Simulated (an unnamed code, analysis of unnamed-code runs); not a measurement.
# Migration in LaScO3 (Pnma): V_O hop (2.9 Å), charge +2, part 4 of 4

How high is the barrier when O changes place in LaScO3 (Pnma)? The case: V_O hop (2.9 Å), charge +2, in a cell of 40 host atoms with 1 O taken out.

unnamed code; plane-wave PAW DFT, PBE; nudged elastic band between two relaxed defect structures at fixed charge in a uniform background.

So far, barrier forward (eV): step 4 (nudged elastic band, charge +2) 0.557.

## Step 5: Saddle search from image 2

A minimum-mode search from an image of the band needs no end points, and checks the top by another method.

This step: plane-wave PAW DFT, PBE; minimum-mode saddle search in a defect supercell, started from an image of the band.

qp2.saddle/input.yaml reads:

```yaml
crystal:
  lattice:
    - [0.0, 8.14383348, 5.69789441]
    - [5.83496955, 0.0, 5.69789441]
    - [5.83496955, 8.14383348, 0.0]
  atoms:
    - { symbol: La, position: [0.14445372, 0.86743914, 0.09127825] }
    - { symbol: La, position: [0.67323716, 0.37283682, 0.57526378] }
    - { symbol: La, position: [0.35795367, 0.15372514, 0.38488973] }
    - { symbol: La, position: [0.85779933, 0.64245337, 0.8970601] }
    - { symbol: La, position: [0.13148766, 0.37870841, 0.1151029] }
    - { symbol: La, position: [0.64441098, 0.84380075, 0.60343697] }
    - { symbol: La, position: [0.35543256, 0.61538716, 0.41647873] }
    - { symbol: La, position: [0.84055481, 0.15299566, 0.90560112] }
    - { symbol: Sc, position: [0.25003265, 0.75515566, 0.74690324] }
    - { symbol: Sc, position: [0.75032822, 0.24336709, 0.25382648] }
    - { symbol: Sc, position: [0.22930239, 0.24732529, 0.75837959] }
    - { symbol: Sc, position: [0.74490294, 0.75798504, 0.24720502] }
    - { symbol: Sc, position: [0.00542279, 0.50709602, 0.49524453] }
    - { symbol: Sc, position: [0.51381763, -0.00864958, 0.00108733] }
    - { symbol: Sc, position: [-0.01197935, -0.00041471, 0.51672996] }
    - { symbol: Sc, position: [0.50021142, 0.50918527, -0.00142268] }
    - { symbol: O, position: [0.31179471, 0.607706, 0.93644383] }
    - { symbol: O, position: [0.8345232, 0.08010033, 0.4213507] }
    - { symbol: O, position: [0.0997442, 0.31494402, 0.65096512] }
    - { symbol: O, position: [0.57984066, 0.80754277, 0.16709674] }
    - { symbol: O, position: [0.90791189, 0.67829696, 0.33930382] }
    - { symbol: O, position: [0.2040066, 0.90263094, 0.54105092] }
    - { symbol: O, position: [0.68007635, 0.41057978, 0.07189844] }
    - { symbol: O, position: [0.17908577, 0.51089817, 0.7883954] }
    - { symbol: O, position: [0.66655041, 0.02351891, 0.28118574] }
    - { symbol: O, position: [0.0010618, 0.16747537, 0.01472988] }
    - { symbol: O, position: [0.52677863, 0.67107984, 0.52891792] }
    - { symbol: O, position: [0.28210965, 0.51962061, 0.27633644] }
    - { symbol: O, position: [0.76909759, 0.03372793, 0.76797856] }
    - { symbol: O, position: [0.02787427, 0.27104682, 0.42610914] }
    - { symbol: O, position: [0.54014333, 0.77730231, 0.91422659] }
    - { symbol: O, position: [0.32254373, 0.97393229, 0.73300803] }
    - { symbol: O, position: [0.81589492, 0.47493261, 0.23243317] }
    - { symbol: O, position: [0.4841561, 0.30916987, 0.50536008] }
    - { symbol: O, position: [0.96692203, 0.82400068, 0.96835732] }
    - { symbol: O, position: [0.26438365, 1.0837664, 0.06665655] }
    - { symbol: O, position: [0.72977818, 0.47852317, 0.72032143] }
    - { symbol: O, position: [0.48564963, 0.22670299, 0.06498196] }
    - { symbol: O, position: [0.99469431, 0.7235426, 0.56396618] }
total_charge: 2
basis:
  ecutwfc: 420
  xc_grid: 2
hamiltonian:
  xc: pbe
kpoints:
  mp_grid: { grid: [1, 1, 1], shift: [0.25, 0.25, 0.25] }
scf:
  occupations: { method: fixed }
  max_iter: 80
output:
  forces: true
saddle:
  mode_guess:
    - [-0.0408, -0.0446, 0.005]
    - [0.0159, -0.0091, -0.0163]
[... 2 atom lines left out ...]
    - [0.035, 0.0117, 0.0691]
[... 5 atom lines left out ...]
    - [0.0356, 0.1425, 0.0233]
[... 2 atom lines left out ...]
    - [-0.0074, -0.065, 0.0723]
[... 5 atom lines left out ...]
    - [0.007, -0.0307, -0.0057]
[... 5 atom lines left out ...]
    - [-0.0591, -0.1009, -0.1108]
[... 2 atom lines left out ...]
    - [0.0251, 0.038, 0.0011]
    - [-0.0304, 0.0326, 0.0011]
    - [0.0011, 0.0182, -0.016]
    - [-0.043, -0.0476, 0.0026]
[... 3 atom lines left out ...]
    - [-0.3705, -0.5825, 0.6213]
[... 1 atom line left out ...]
    - [0.0536, -0.0212, -0.0646]
    - [0.021, -0.0063, -0.0112]
  f_tol: 0.05
  max_steps: 30
  order_check: false
  dr2_threshold: 1.0e-08
```

Started as:

```sh
$ dft run input.yaml --threads 4 --pin off --max-ram 7536MiB --backend cpu --events-out ev --progress --plain --runs-dir out
```

Numbers of over 12 decimals in the logs are rounded to 6 here.

The program printed:

```text
[...]
Warning: saddle: disabling space-group detection — the unstable mode generally breaks the start geometry's symmetry, and a symmetrised force would hide it, so no spatial operation reduces the k-mesh or symmetrises the density; [...]
[...]
saddle search: every force call converges dr2 to 1.0e-8 eV
Crystal: 39 atoms, lattice volume = 541.517 Å³
Basis set: ecut = 420 eV, 10651 PW (Γ), exchange–correlation on 144×120×144 points (8 copies of the dense FFT grid, shifted against one another)
Bands: 195, of which v1, the nominal top of the filled ones, is band 156 counted from 1 (155 counted from 0)
Symmetry: 1 space group operations
k-points: 1
[...]
SCF iter   1: F=—  HF=-80239.963349 eV  |F-HF|=—  |Δ(HF+E_count)|=         —  Δρ=1.36e-2  dr2=1.07e0  ethr=1.77e-3  ⟨swp⟩=6.0  Hψ=686  notcnv=0  defer=34
[...]
- { symbol: O, position: [0.834297, 0.080224, 0.421559] }
    - { symbol: O, position: [0.099411, 0.314964, 0.651259] }
    - { symbol: O, position: [0.580022, 0.807393, 0.166953] }
    - { symbol: O, position: [0.907847, 0.678387, 0.339352] }
    - { symbol: O, position: [0.203933, 0.902796, 0.541088] }
    - { symbol: O, position: [0.680345, 0.410655, 0.071638] }
    - { symbol: O, position: [0.179236, 0.510741, 0.788318] }
[...]
- { symbol: O, position: [0.264311, 1.083930, 0.066801] }
    - { symbol: O, position: [0.729576, 0.478812, 0.720280] }
    - { symbol: O, position: [0.485753, 0.226665, 0.065033] }
    - { symbol: O, position: [0.994671, 0.723689, 0.563831] }
  unstable mode:
  mode_guess:
    - [-0.02626097, -0.02363638, 0.00563087]
    - [0.02033325, 0.00100194, -0.02088127]
    - [0.05277868, 0.05215185, -0.00926346]
    - [0.01358311, 0.02413750, -0.05091101]
    - [0.04899502, 0.02607023, 0.05395094]
[...]
- [-0.37800392, -0.60696147, 0.57592900]
    - [0.00249748, 0.00396246, -0.02456211]
    - [0.05733198, 0.00215843, -0.07072695]
    - [0.02531410, 0.00528628, -0.02421441]
[key lines of the parts left out:]
SCF converged after 7 iterations
Free energy (F): -80239.693311 eV
Fermi energy:    9.558337 eV
```

It took 2.7 min on 4 threads of Arm Neoverse V1, shared host; peak memory 1 GiB.

This step gave:

* free energy: -80239.6933 eV
* barrier forward: 0.5570 eV
* barrier of band: 0.5571 eV

This gives 0.557 eV against the band's 0.557 eV: both methods end at the same energy.

## Step 6: What came out

* barrier forward: 0.56 eV
* barrier backward: 0.43 eV
* end less start: 0.13 eV
* hop length: 2.59 Å
* band iterations, as the log counts them: 12
* saddle search from image 2: 0.56 eV

**Reading.** The top of the band lies 0.56 eV above the start and 0.43 eV above the end. With an assumed prefactor of 1e13 per second it gives one hop a second along this one path at about 220 K; whether such hops link up through the crystal wasn't checked. No image-charge correction is applied; it largely cancels along a path if the charge stays localised alike. Keep in mind: one k-point off the zone centre stands for the whole zone; periodic copies of the defect are only 8.2 Å apart; spin–orbit coupling, which can matter with heavy atoms, is left out.

[Logs are printed without paths, hosts, clocks, repeated set-up lines and the standing remarks that a program may print on its own settings, such as how far it seeks lower states.]

[Hosts, paths, dates, database ids (printed as entryN), source tags and the programs' standing remarks are cut or masked in the printed files.]
